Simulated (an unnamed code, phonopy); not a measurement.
**Quasi-harmonic thermodynamics of CaS (Oldhamite, Fm-3m)**

How much does CaS (Oldhamite) expand with temperature?

Measurements to reproduce:
- heat capacity C_P per formula unit 47.4 J/mol/K near room temperature (given in “High-Throughput Prediction of Finite-Temperature Properties using the Quasi-Harmonic Approximation”, 2016, arXiv:1603.06924)

Calculated with the unnamed code; DFT RPBE, scalar-relativistic, plane waves, PAW.

This is a report of a sequence of runs, with most program output left out.

The database entry behind the starting cell differs from later determinations by our own check (0.1 to 0.3 % short, probably kX units), so it need not match the best structure at ambient conditions.

### Step 1. Set-up

The structure is cubic, space group Fm-3m (No. 225). Conventional cell: a = 5.686 Å, b = 5.686 Å, c = 5.686 Å, α = 90.00°, β = 90.00°, γ = 90.00°. Ca has 6 S at 2.84 Å nearest. S has 6 Ca at 2.84 Å nearest. Farther neighbours and most contacts between anions are not listed.

### Step 2. A first coarse run

A cheap single point shows whether the cell is a metal or an insulator and how far it is from rest; that sets the k-mesh and the occupations of what follows.

Contents of input.yaml:

```yaml
crystal:
  lattice:
    - [0.0, 2.843, 2.843]
    - [2.843, 0.0, 2.843]
    - [2.843, 2.843, 0.0]
  atoms:
    - { symbol: Ca, position: [0.0, 0.0, 0.0] }
    - { symbol: S, position: [0.5, 0.5, 0.5] }
kpoints:
  mp_grid: { grid: [6, 6, 6] }
hamiltonian:
  xc: rpbe
scf:
  occupations: { method: gaussian, width: 0.1 }
output:
  forces: true
  stress: true
  eigenvalues: true
```

Command:

```sh
> dft run input.yaml --threads 2 --pin off --max-ram 5120MiB --backend cpu --events-out ev --progress --plain --runs-dir out
```

Run time: 0.4 s. Hardware: 2 threads of Arm Neoverse V2, shared host; peak memory 0.26 GiB; 0.7 s of CPU time.

This step gave:

* pressure: 3.042 GPa
* gap on the k-mesh: 2.475 eV
* volume per atom: 22.98 Å³

The start is under 3.0 GPa at this level and looks like an insulator or semiconductor on this mesh.

### Step 3. Relaxation

Phonons are second derivatives about a minimum, so cell and atoms are relaxed first, inside the symmetry of the start.

input.yaml, the sections that differ from step 2:

```yaml
kpoints:
  mp_grid: { grid: [8, 8, 8] }
scf:
  occupations: { method: gaussian, width: 0.02 }
relax:
  adjacent_minimum: "off"
  f_tol: 0.005
  max_steps: 80
  cell: { stress_tol: 0.05 }
# crystal, hamiltonian, output: as in step 2
```

Wall time 2.7 s (2 threads); peak memory 0.3 GiB.

The steps of the relaxation:

| step | energy less that of the first step (eV) | largest force component (eV/Å) | pressure (GPa) | volume (Å³) |
| --- | --- | --- | --- | --- |
| 1 | 0.0000 | 0.0000 | 3.04 | 45.96 |
| 2 | -0.0172 | 0.0000 | -1.27 | 49.73 |
| 3 | -0.0224 | 0.0000 | -0.11 | 48.55 |
| 4 | -0.0224 | 0.0000 | 0.00 | 48.45 |
| 5* | -0.0226 | 0.0000 | 0.00 | 48.45 |

Relaxation steps marked * repeat the geometry before them on a plane-wave basis chosen anew for their cell, so energy and pressure can jump there.

The run keeps the 48 symmetry operations that it works with, so distortions that break them were not tested.

| conventional cell, symmetrised | before | after | change |
| --- | --- | --- | --- |
| a (Å) | 5.686 | 5.787 | +1.8 % |
| b (Å) | 5.686 | 5.787 | +1.8 % |
| c (Å) | 5.686 | 5.787 | +1.8 % |
| volume (Å³/atom) | 22.98 | 24.23 | +5.4 % |

Final coordinates:

```cif
data_structure
_symmetry_space_group_name_H-M 'P 1'
_symmetry_Int_Tables_number 1
_cell_length_a 4.0921
_cell_length_b 4.0921
_cell_length_c 4.0921
_cell_angle_alpha 60.000
_cell_angle_beta 60.000
_cell_angle_gamma 60.000
_cell_volume 48.45
loop_
_atom_site_label
_atom_site_type_symbol
_atom_site_fract_x
_atom_site_fract_y
_atom_site_fract_z
_atom_site_occupancy
Ca1 Ca 0.00000 0.00000 0.00000 1
S2 S 0.50000 0.50000 0.50000 1
```

This step gave:

| Quantity | Value |
| --- | --- |
| pressure | -0.003580 GPa |
| gap on the k-mesh | 2.586 eV |
| volume per atom | 24.23 Å³ |

The relaxation ends with a pressure of 0.00 GPa.

### Step 4. Relaxing to small residual forces and stress

The thresholds are tightened for a last relaxation ahead of the phonons, and where mesh or smearing change with them the cell follows.

input.yaml, the sections that differ from step 3:

```yaml
crystal:
  lattice:
    - [0.0, 2.8935591281, 2.8935591281]
    - [2.8935591281, 0.0, 2.8935591281]
    - [2.8935591281, 2.8935591281, 0.0]
  atoms:
    - { symbol: Ca, position: [0.0, 0.0, 0.0] }
    - { symbol: S, position: [0.5, 0.5, 0.5] }
scf:
  occupations: { method: fixed }
relax:
  adjacent_minimum: "off"
  f_tol: 0.001
  max_steps: 60
  cell: { stress_tol: 0.01 }
# kpoints, hamiltonian, output: as in step 3
```

Wall time 1.3 s (2 threads); peak memory 0.29 GiB; 2.4 s of CPU time.

Little changed from the start: no atom moved by 0.005 Å and no cell edge by 0.1 %.

The residual pressure is -0.0036 GPa, small enough for phonons.

### Step 5. An input with a fault

This input was changed on purpose, to see how the program answers.

input.yaml, the sections that differ from step 4:

```yaml
scf:
  occupations: { method: fixed }
  max_iter: 80
output:
  eigenvalues: true
phonons:
  supercell: [2, 2, 2]
  qmesh: [4, 4, 4]
  thermal_expansion: {}
# crystal, kpoints, hamiltonian: as in step 4
# relax: removed
```

The job ended after 0.01 s (2 threads; peak memory 0.05 GiB).

The program refused the input before any cycle.

The program's message: “Error: invalid value for `phonons.qmesh`: set beside supercell — each asks for the run's force constants: supercell solves them in one diagonal repeat, and qmesh at the wavevectors of a mesh, each in …”

The fault put into the input: a supercell and a q mesh together.

### Step 6. The quasi-harmonic study, q-mesh 2×2×2

The study relaxes the crystal at several strains, solves the phonons on some of them and minimises the free energy at each temperature (static energy, vibrations, the electrons in a metal, and PV under a set pressure); the q-mesh sets how far the force constants reach.

input.yaml, the sections that differ from step 5:

```yaml
scf:
  occupations: { method: fixed }
phonons:
  method: dfpt
  qmesh: [2, 2, 2]
  temperatures: { t_max: 800.0, t_step: 50 }
  thermal_expansion: {}
# crystal, kpoints, hamiltonian, output: as in step 5
```

Elapsed: 2.7 min, on 2 threads; peak memory 0.63 GiB.

Numbers from this step:

| Item | Value |
| --- | --- |
| pressure | -0.003216 GPa |
| volume expansion coefficient at 298 K | 53.09 1e-6/K |
| C_P at 298 K | 23.96 J/mol-atom/K |
| entropy at 298 K | 30.59 J/mol-atom/K |
| isothermal bulk modulus at 298 K | 47.50 GPa |
| Grüneisen parameter at 298 K | 1.601 |
| volume at 298 K | 24.65 Å³/atom |
| principal linear expansion coefficients at 298 K | 17.7, 17.7, 17.7 1e-6/K |

Strained cells of the study; zero-point energy where phonons were solved; the pressures are stresses at a fixed cutoff and can carry an offset from the finite basis. Expansion cells, by row:

| cell | \|a\| (Å) | \|b\| (Å) | \|c\| (Å) | V (Å³/atom) | E - E_lowest (meV/atom) | pressure, compression positive (GPa) | gap (eV) | zero-point energy (meV/atom) |
| --- | --- | --- | --- | --- | --- | --- | --- | --- |
| 1 | 4.092 | 4.092 | 4.092 | 24.23 | 0 | -0.007 | 2.586 | - |
| 2 | 4.125 | 4.125 | 4.125 | 24.81 | 2.203 | -1.181 | 2.63 | - |
| 3 | 4.06 | 4.06 | 4.06 | 23.65 | 2.254 | 1.287 | 2.539 | - |
| 4 | 4.092 | 4.092 | 4.092 | 24.23 | 0 | -0.014 | 2.587 | 34.03 |
| 5 | 4.113 | 4.113 | 4.113 | 24.6 | 0.887 | -0.762 | 2.614 | 33.22 |
| 6 | 4.135 | 4.135 | 4.135 | 24.99 | 3.668 | -1.505 | 2.642 | 32.36 |
| 7 | 4.156 | 4.156 | 4.156 | 25.38 | 8.132 | -2.181 | 2.667 | 31.53 |
| 8 | 4.177 | 4.177 | 4.177 | 25.77 | 14.27 | -2.814 | 2.69 | 30.71 |
| 9 | 4.052 | 4.052 | 4.052 | 23.52 | 3.518 | 1.626 | 2.526 | - |
| 10 | 4.072 | 4.072 | 4.072 | 23.87 | 0.859 | 0.781 | 2.557 | - |
| 11 | 4.211 | 4.211 | 4.211 | 26.39 | 27 | -3.714 | 2.724 | - |

Quasi-harmonic; a, b, c are the run's own cell vectors. Expansion, by row:

| T (K) | a (Å) | b (Å) | c (Å) | alpha (deg) | beta (deg) | gamma (deg) | cell volume (Å³/cell) | alpha_a (1e-6/K) | alpha_b (1e-6/K) | alpha_c (1e-6/K) | alpha_V (1e-6/K) | C_P (J/mol-atom/K) | C_V (J/mol-atom/K) | S (J/mol-atom/K) | B_T (GPa) | B_S (GPa) | Grueneisen | extrapolation | fit error (1e-6/K) |
| --- | --- | --- | --- | --- | --- | --- | --- | --- | --- | --- | --- | --- | --- | --- | --- | --- | --- | --- | --- |
| 0 | 4.102 | 4.102 | 4.102 | 60 | 60 | 60 | 48.79 | 0 | 0 | 0 | 0 | 0 | 0 | 0 | 50.59 | 50.59 | - | 0 | 0 |
| 50 | 4.102 | 4.102 | 4.102 | 60 | 60 | 60 | 48.8 | 3.1 | 3.1 | 3.1 | 9.29 | 4.924 | 4.921 | 1.643 | 50.53 | 50.56 | 1.402 | 0 | 0 |
| 100 | 4.103 | 4.103 | 4.103 | 60 | 60 | 60 | 48.85 | 10.24 | 10.24 | 10.24 | 30.73 | 14.78 | 14.71 | 8.372 | 50.1 | 50.34 | 1.54 | 0 | 0 |
| 150 | 4.106 | 4.106 | 4.106 | 60 | 60 | 60 | 48.94 | 13.92 | 13.92 | 13.92 | 41.75 | 19.6 | 19.41 | 15.4 | 49.5 | 49.99 | 1.569 | 0 | 0.01 |
| 200 | 4.109 | 4.109 | 4.109 | 60 | 60 | 60 | 49.05 | 15.79 | 15.79 | 15.79 | 47.37 | 21.92 | 21.6 | 21.4 | 48.85 | 49.58 | 1.582 | 0 | 0.01 |
| 250 | 4.112 | 4.112 | 4.112 | 60 | 60 | 60 | 49.17 | 16.92 | 16.92 | 16.92 | 50.77 | 23.2 | 22.74 | 26.44 | 48.17 | 49.14 | 1.593 | 0 | 0.01 |
| 298.1 | 4.116 | 4.116 | 4.116 | 60 | 60 | 60 | 49.29 | 17.7 | 17.7 | 17.7 | 53.09 | 23.96 | 23.37 | 30.59 | 47.5 | 48.7 | 1.601 | 0 | 0.01 |
| 300 | 4.116 | 4.116 | 4.116 | 60 | 60 | 60 | 49.3 | 17.72 | 17.72 | 17.72 | 53.17 | 23.99 | 23.39 | 30.74 | 47.47 | 48.68 | 1.602 | 0 | 0.01 |
| 350 | 4.119 | 4.119 | 4.119 | 60 | 60 | 60 | 49.43 | 18.36 | 18.36 | 18.36 | 55.09 | 24.54 | 23.8 | 34.48 | 46.75 | 48.21 | 1.611 | 0 | 0.01 |
| 400 | 4.123 | 4.123 | 4.123 | 60 | 60 | 60 | 49.57 | 18.92 | 18.92 | 18.92 | 56.77 | 24.95 | 24.07 | 37.79 | 46.02 | 47.71 | 1.62 | 0 | 0.01 |
| 450 | 4.127 | 4.127 | 4.127 | 60 | 60 | 60 | 49.71 | 19.44 | 19.44 | 19.44 | 58.33 | 25.29 | 24.25 | 40.75 | 45.27 | 47.21 | 1.63 | 0 | 0.02 |
| 500 | 4.131 | 4.131 | 4.131 | 60 | 60 | 60 | 49.86 | 19.95 | 19.95 | 19.95 | 59.85 | 25.58 | 24.39 | 43.43 | 44.51 | 46.69 | 1.64 | 0 | 0.02 |
| 550 | 4.135 | 4.135 | 4.135 | 60 | 60 | 60 | 50.01 | 20.45 | 20.45 | 20.45 | 61.36 | 25.85 | 24.48 | 45.88 | 43.72 | 46.16 | 1.65 | 0 | 0.03 |
| 600 | 4.14 | 4.14 | 4.14 | 60 | 60 | 60 | 50.17 | 20.97 | 20.97 | 20.97 | 62.91 | 26.1 | 24.56 | 48.14 | 42.92 | 45.62 | 1.661 | 0 | 0.03 |
| 650 | 4.144 | 4.144 | 4.144 | 60 | 60 | 60 | 50.33 | 21.51 | 21.51 | 21.51 | 64.52 | 26.35 | 24.62 | 50.24 | 42.11 | 45.06 | 1.672 | 0 | 0.04 |
| 700 | 4.149 | 4.149 | 4.149 | 60 | 60 | 60 | 50.49 | 22.06 | 22.06 | 22.06 | 66.19 | 26.59 | 24.67 | 52.2 | 41.27 | 44.49 | 1.684 | 0 | 0.03 |
| 750 | 4.153 | 4.153 | 4.153 | 60 | 60 | 60 | 50.66 | 22.65 | 22.65 | 22.65 | 67.96 | 26.84 | 24.7 | 54.04 | 40.42 | 43.91 | 1.696 | 0 | 0.02 |
| 800 | 4.158 | 4.158 | 4.158 | 60 | 60 | 60 | 50.83 | 23.28 | 23.28 | 23.28 | 69.84 | 27.1 | 24.73 | 55.78 | 39.54 | 43.32 | 1.709 | 0 | 0.04 |

Expansion coefficient against temperature; values in 1e-6/K:

| temperature (K) | volume | principal 1 |
| --- | --- | --- |
| 0 | 0 | 0 |
| 50 | 9.29 | 3.1 |
| 100 | 30.7 | 10.2 |
| 150 | 41.8 | 13.9 |
| 200 | 47.4 | 15.8 |
| 250 | 50.8 | 16.9 |
| 298 | 53.1 | 17.7 |
| 300 | 53.2 | 17.7 |
| 350 | 55.1 | 18.4 |
| 400 | 56.8 | 18.9 |
| 450 | 58.3 | 19.4 |
| 500 | 59.9 | 19.9 |
| 550 | 61.4 | 20.4 |
| 600 | 62.9 | 21.0 |
| 650 | 64.5 | 21.5 |
| 700 | 66.2 | 22.1 |
| 750 | 68.0 | 22.6 |
| 800 | 69.8 | 23.3 |

At 298 K the volume expansion is 53.1 × 10⁻⁶/K and B_T is 47.5 GPa. The log warns that this q-mesh is too narrow, so the figure can be far off. The program raised the cutoff to 487.2 eV by itself: with no cutoff typed, the study takes about 1.16 times the default for its relaxations and scales it with the volume for the phonons.

### Step 7. Free-energy fit

This step: DFT RPBE, scalar-relativistic, plane waves, PAW (phonopy 4.10.0).

Numbers from this step:

| Property | Result |
| --- | --- |
| volume expansion coefficient at 300 K | 53.09 1e-6/K |
| isothermal bulk modulus at 300 K | 47.47 GPa |
| C_P at 300 K | 24.06 J/mol-atom/K |
| Grüneisen parameter at 300 K | 1.599 |

The energy (each curve on its own zero) by volume; values in meV/atom:

| volume (Å³/atom) | static | F at 0 K | F at 300 K | F at 800 K |
| --- | --- | --- | --- | --- |
| 24.230 | 0 | 1.66 | 4.12 | 10.4 |
| 24.595 | 0.89 | 1.73 | 3.05 | 6.38 |
| 24.988 | 3.67 | 3.66 | 3.71 | 3.8 |
| 25.376 | 8.13 | 7.3 | 6.06 | 2.89 |
| 25.770 | 14.3 | 12.6 | 10.0 | 3.47 |

Phonopy-qha, vinet fit of F(V) at each temperature. Qha vinet, by row:

| T (K) | fitted volume (Å³/atom) | alpha_V (1e-6/K) | B_T (GPa) | C_P (J/mol-atom/K) | Grueneisen |
| --- | --- | --- | --- | --- | --- |
| 100 | 24.42 | 28.9 | 50.09 | 14.29 | 1.448 |
| 150 | 24.47 | 40.89 | 49.49 | 19.58 | 1.536 |
| 200 | 24.52 | 47.02 | 48.84 | 22 | 1.57 |
| 250 | 24.58 | 50.61 | 48.17 | 23.28 | 1.588 |
| 300 | 24.65 | 53.09 | 47.47 | 24.06 | 1.599 |
| 350 | 24.71 | 55.05 | 46.76 | 24.6 | 1.61 |
| 400 | 24.78 | 56.74 | 46.03 | 25 | 1.62 |
| 450 | 24.86 | 58.31 | 45.28 | 25.33 | 1.63 |
| 500 | 24.93 | 59.84 | 44.51 | 25.62 | 1.64 |
| 550 | 25 | 61.36 | 43.73 | 25.88 | 1.65 |
| 600 | 25.08 | 62.91 | 42.93 | 26.13 | 1.661 |
| 650 | 25.16 | 64.52 | 42.12 | 26.37 | 1.672 |
| 700 | 25.24 | 66.19 | 41.29 | 26.61 | 1.684 |
| 750 | 25.33 | 67.96 | 40.43 | 26.86 | 1.697 |

The volume expansion coefficient by temperature; values in 1e-6/K:

| temperature (K) | phonopy-qha, Vinet | unnamed code's own study |
| --- | --- | --- |
| 100 | 28.9 | 30.7 |
| 150 | 40.9 | 41.8 |
| 200 | 47.0 | 47.4 |
| 250 | 50.6 | 50.8 |
| 300 | 53.1 | 53.2 |
| 350 | 55.0 | 55.1 |
| 400 | 56.7 | 56.8 |
| 450 | 58.3 | 58.3 |
| 500 | 59.8 | 59.9 |
| 550 | 61.4 | 61.4 |
| 600 | 62.9 | 62.9 |
| 650 | 64.5 | 64.5 |
| 700 | 66.2 | 66.2 |
| 750 | 68.0 | 68.0 |

The fit gives a volume expansion of 53.1 × 10⁻⁶/K at 300 K, against 53.1 at 298 K from the study itself, whose static fit uses more cells.

### Step 8. Phonons on strained cells, q-mesh 4×4×4

This step: DFT RPBE, scalar-relativistic, plane waves, PAW (unnamed code).

Changes to input.yaml since step 6:

```diff
@@ -18,3 +18,3 @@
   method: dfpt
-  qmesh: [2, 2, 2]
+  qmesh: [4, 4, 4]
   temperatures: { t_max: 800.0, t_step: 50 }
```

The job ended after 15 min (2 threads; peak memory 1.1 GiB).

This step gave:

* volume expansion coefficient at 298 K: 53.42 1e-6/K
* C_P at 298 K: 23.97 J/mol-atom/K
* entropy at 298 K: 30.65 J/mol-atom/K
* isothermal bulk modulus at 298 K: 47.42 GPa
* Grüneisen parameter at 298 K: 1.609
* principal linear expansion coefficients at 298 K: 17.81, 17.81, 17.81 1e-6/K

Strained cells of the study; zero-point energy where phonons were solved; the pressures are stresses at a fixed cutoff and can carry an offset from the finite basis. Expansion cells, by row:

| cell | \|a\| (Å) | \|b\| (Å) | \|c\| (Å) | V (Å³/atom) | E - E_lowest (meV/atom) | pressure, compression positive (GPa) | gap (eV) | zero-point energy (meV/atom) |
| --- | --- | --- | --- | --- | --- | --- | --- | --- |
| 1 | 4.092 | 4.092 | 4.092 | 24.23 | 0 | -0.007 | 2.586 | - |
| 2 | 4.125 | 4.125 | 4.125 | 24.81 | 2.203 | -1.181 | 2.63 | - |
| 3 | 4.06 | 4.06 | 4.06 | 23.65 | 2.254 | 1.287 | 2.539 | - |
| 4 | 4.092 | 4.092 | 4.092 | 24.23 | 0 | -0.014 | 2.587 | 34.03 |
| 5 | 4.113 | 4.113 | 4.113 | 24.6 | 0.887 | -0.762 | 2.614 | 33.22 |
| 6 | 4.135 | 4.135 | 4.135 | 24.99 | 3.692 | -1.51 | 2.642 | 32.36 |
| 7 | 4.156 | 4.156 | 4.156 | 25.38 | 8.185 | -2.187 | 2.667 | 31.53 |
| 8 | 4.178 | 4.178 | 4.178 | 25.78 | 14.37 | -2.822 | 2.691 | 30.7 |
| 9 | 4.052 | 4.052 | 4.052 | 23.52 | 3.518 | 1.626 | 2.526 | - |
| 10 | 4.072 | 4.072 | 4.072 | 23.87 | 0.859 | 0.781 | 2.557 | - |
| 11 | 4.211 | 4.211 | 4.211 | 26.4 | 27.12 | -3.721 | 2.724 | - |

(Continued in part 2 of 2.)

[Logs are printed without paths, hosts, clocks, repeated set-up lines and the standing remarks that a program may print on its own settings, such as how far it seeks lower states.]

[Hosts, paths, dates, database ids (printed as entryN), source tags and the programs' standing remarks are cut or masked in the printed files.]

[A step with changed settings may run another functional than the one named; its input shows which.]
